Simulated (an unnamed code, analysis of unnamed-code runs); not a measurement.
# Migration in CsAuF4 (Immm): H transfer from F to F, charge +1, part 2 of 2

Aim: the barrier of one jump in CsAuF4 (Immm) at charge +1: H transfer from F to F. The model is a cell of 48 host atoms with 1 H put in; H is the atom that moves.

unnamed code; plane-wave PAW DFT, LDA; relaxation of all atoms of a defect supercell at fixed charge in a uniform background.

So far. Step 2 (Relaxation of the start point, charge +1): Among the atoms that came to bonding distance: F17–H49 1.10 Å (from 1.73).

## (3) Relaxation of the end point, charge +1

The end point is relaxed in the same cell and settings, so that the two energies compare. Atoms more than 3.2 Å from the middle of the hop start where the first relaxation left them, the nearer ones on or close to their ideal places, with small random displacements.

Contents of qp1.end/input.yaml:

```yaml
crystal:
  lattice:
    - [5.13939237, 6.44830511, 0.0]
    - [-5.13939237, 6.44830511, 0.0]
    - [0.0, 0.0, 12.31535296]
  atoms:
    - { symbol: Cs, position: [0.24568138, 0.24570143, 0.72264508] }
    - { symbol: Cs, position: [0.24719112, 0.75129922, 0.21144374] }
[... 2 atom lines left out ...]
    - { symbol: Cs, position: [0.25, 0.25, 0.28334231] }
[... 6 atom lines left out ...]
    - { symbol: Au, position: [0.5, 0.5, 0.5] }
[... 2 atom lines left out ...]
    - { symbol: Au, position: [0.49782018, 0.00294698, 0.4986207] }
[... 1 atom line left out ...]
    - { symbol: F, position: [0.35190817, 0.35190817, 0.5] }
[... 6 atom lines left out ...]
    - { symbol: F, position: [0.5, 0.5, 0.34432237] }
[... 11 atom lines left out ...]
    - { symbol: F, position: [0.64809183, 0.64809183, 0.5] }
[... 1 atom line left out ...]
    - { symbol: F, position: [0.10270749, 0.60270749, 0.38746941] }
    - { symbol: F, position: [0.60270749, 0.10270749, 0.38746941] }
[... 4 atom lines left out ...]
    - { symbol: F, position: [0.5, 0.5, 0.65567763] }
[... 1 atom line left out ...]
    - { symbol: F, position: [0.1219529, 0.58926489, 0.60652841] }
    - { symbol: F, position: [0.57918515, 0.13562956, 0.60466123] }
[... 1 atom line left out ...]
    - { symbol: H, position: [0.406224, 0.406224, 0.445255] }
total_charge: 1
basis:
  ecutwfc: 420
  xc_grid: 2
hamiltonian:
  xc: lda
kpoints:
  mp_grid: { grid: [1, 1, 1] }
scf:
  occupations: { method: fixed }
  max_iter: 150
output:
  forces: true
relax:
  f_tol: 0.02
  max_steps: 70
  random_displacement: { amplitude: 0.01, seed: 9504 }
```

Run with:

```console
dft run input.yaml --threads 4 --pin off --max-ram 7536MiB --backend cpu --events-out ev --progress --plain --runs-dir out
```

Numbers of over 12 decimals in the logs are rounded to 6 here.

The program printed:

```text
[...]
Crystal: 49 atoms, lattice volume = 816.271 Å³
Basis set: ecut = 420 eV, 15981 PW (Γ), exchange–correlation on 120×120×180 points (8 copies of the dense FFT grid, shifted against one another)
Bands: 273, of which v1, the nominal top of the filled ones, is band 224 counted from 1 (223 counted from 0)
Symmetry: 1 space group operations
k-points: 1
[...]
SCF iter   1: F=—  HF=-172372.724256 eV  |F-HF|=—  |Δ(HF+E_count)|=         —  Δρ=1.60e-2  dr2=1.88e0  ethr=1.77e-3  ⟨swp⟩=5.0  Hψ=911  notcnv=0  defer=45
[...]
SCF iter   9: F=-172372.177142 eV  HF=-172372.177146 eV  |F-HF|=3.27e-6  |Δ(HF+E_count)|=   3.13e-7  Δρ=2.27e-5  dr2=4.35e-6  ethr=2.23e-9  ⟨swp⟩=4.0  Hψ=841  notcnv=0
SCF 1 converged in 9 iterations: F = -172372.177142 eV  dr2 = 4.35e-6
[...]
--- Relaxed structure (9 steps of the walk, 9 accepted, 0 SCFs on fresh bases) ---
  F+E_penalty+E_count = -172375.31722611 eV   max|allowed force component| = 1.067e-2 eV/Å
  atoms:
    - { symbol: Cs, position: [0.245582, 0.244505, 0.723123] }
    - { symbol: Cs, position: [0.247274, 0.749702, 0.211991] }
    [... 2 atoms left out ...]
    - { symbol: Cs, position: [0.232671, 0.232898, 0.270218] }
    [... 6 atoms left out ...]
    - { symbol: Au, position: [0.519776, 0.517945, 0.514742] }
    [... 4 atoms left out ...]
    - { symbol: F, position: [0.362720, 0.368013, 0.492372] }
    [... 6 atoms left out ...]
    - { symbol: F, position: [0.482035, 0.482841, 0.358653] }
    [... 11 atoms left out ...]
    - { symbol: F, position: [0.668713, 0.659902, 0.507926] }
    [... 1 atom left out ...]
    - { symbol: F, position: [0.119764, 0.576874, 0.383673] }
    - { symbol: F, position: [0.572187, 0.122638, 0.383059] }
    [... 4 atoms left out ...]
    - { symbol: F, position: [0.530371, 0.527363, 0.667853] }
    [... 2 atoms left out ...]
    - { symbol: F, position: [0.581492, 0.130899, 0.605805] }
    [... 1 atom left out ...]
    - { symbol: H, position: [0.391490, 0.396467, 0.408255] }
[key lines of the parts left out:]
SCF converged after 7 iterations
Free energy (F): -172375.317226 eV
Fermi energy:    4.741241 eV
```

The job ended after 32 s (4 threads of Intel Xeon Platinum 8488C (Sapphire Rapids), shared host; peak memory 0.99 GiB).

The steps of the relaxation:

```csv
step,energy less that of the first step (eV),largest force component (eV/Å)
1,0.0000,11.0871
2,-1.7412,3.2993
3,-2.5708,1.6790
4,-3.0014,1.4211
5,-3.0944,0.6362
6,-3.1263,0.3621
7,-3.1386,0.0846
8,-3.1398,0.0258
9,-3.1401,0.0107
```

The atoms that moved most (Å, from the sites as typed, ahead of the random displacement):

| atom | dx | dy | dz | length |
| --- | --- | --- | --- | --- |
| H49 | -0.027 | -0.158 | -0.456 | 0.483 |
| F44 | 0.014 | 0.372 | 0.150 | 0.402 |
| Au12 | 0.008 | 0.243 | 0.182 | 0.304 |
| F24 | -0.005 | -0.226 | 0.177 | 0.287 |
| Cs5 | -0.002 | -0.222 | -0.162 | 0.275 |
| F39 | -0.260 | -0.068 | -0.054 | 0.275 |
| F36 | 0.044 | 0.209 | 0.098 | 0.235 |
| F38 | 0.219 | -0.057 | -0.047 | 0.231 |

Neighbours of H49 at the end:

| atom | distance (Å) |
| --- | --- |
| F17 | 1.100 |
| F24 | 1.294 |
| Au12 | 2.077 |
| F38 | 2.416 |
| F39 | 2.432 |
| Cs5 | 2.686 |
| F33 | 3.287 |
| Au14 | 3.319 |
| Au15 | 3.367 |

Among the atoms that came to bonding distance: F24–H49 1.29 Å (from 1.73).

This step gave:

| Quantity | Value |
| --- | --- |
| free energy | -172375.3172 eV |
| r.m.s. move of the farther half of the atoms | 0.05689 Å |
| largest move from the ideal geometry of this structure, a common shift of the far atoms taken out | 0.4855 Å |

The relaxation gained 3.140 eV and ended with a largest force component of 0.011 eV/Å. The end lies within 1 meV of the start.

## (4) No path, charge +1

Analysis of the runs above: comparison of two relaxed ends, LDA.

It gives:

| Quantity | Value |
| --- | --- |
| outcome | both ends relax to one structure |
| largest difference | 0.07194 Å |
| energy difference | 4.58e-4 eV |

## (5) Summary of results

| Quantity | Value |
| --- | --- |
| outcome | both ends relax to one structure |

In words: Start and end relaxed into one structure, so no band was run. The largest move in the relaxations was 0.7 Å. This doesn't show that a second stable place is lacking: the end was set up from the relaxed start, and an atom can slide across on the way. Keep in mind: sampling at the zone centre alone can move energies of charged and open-shell states by tenths of an eV or more in cells of this size; periodic copies of the defect are only 8.2 Å apart; spin–orbit coupling, which can matter with heavy atoms, is left out.

[Logs are printed without paths, hosts, clocks, repeated set-up lines and the standing remarks that a program may print on its own settings, such as how far it seeks lower states.]

[Hosts, paths, dates, database ids (printed as entryN), source tags and the programs' standing remarks are cut or masked in the printed files.]
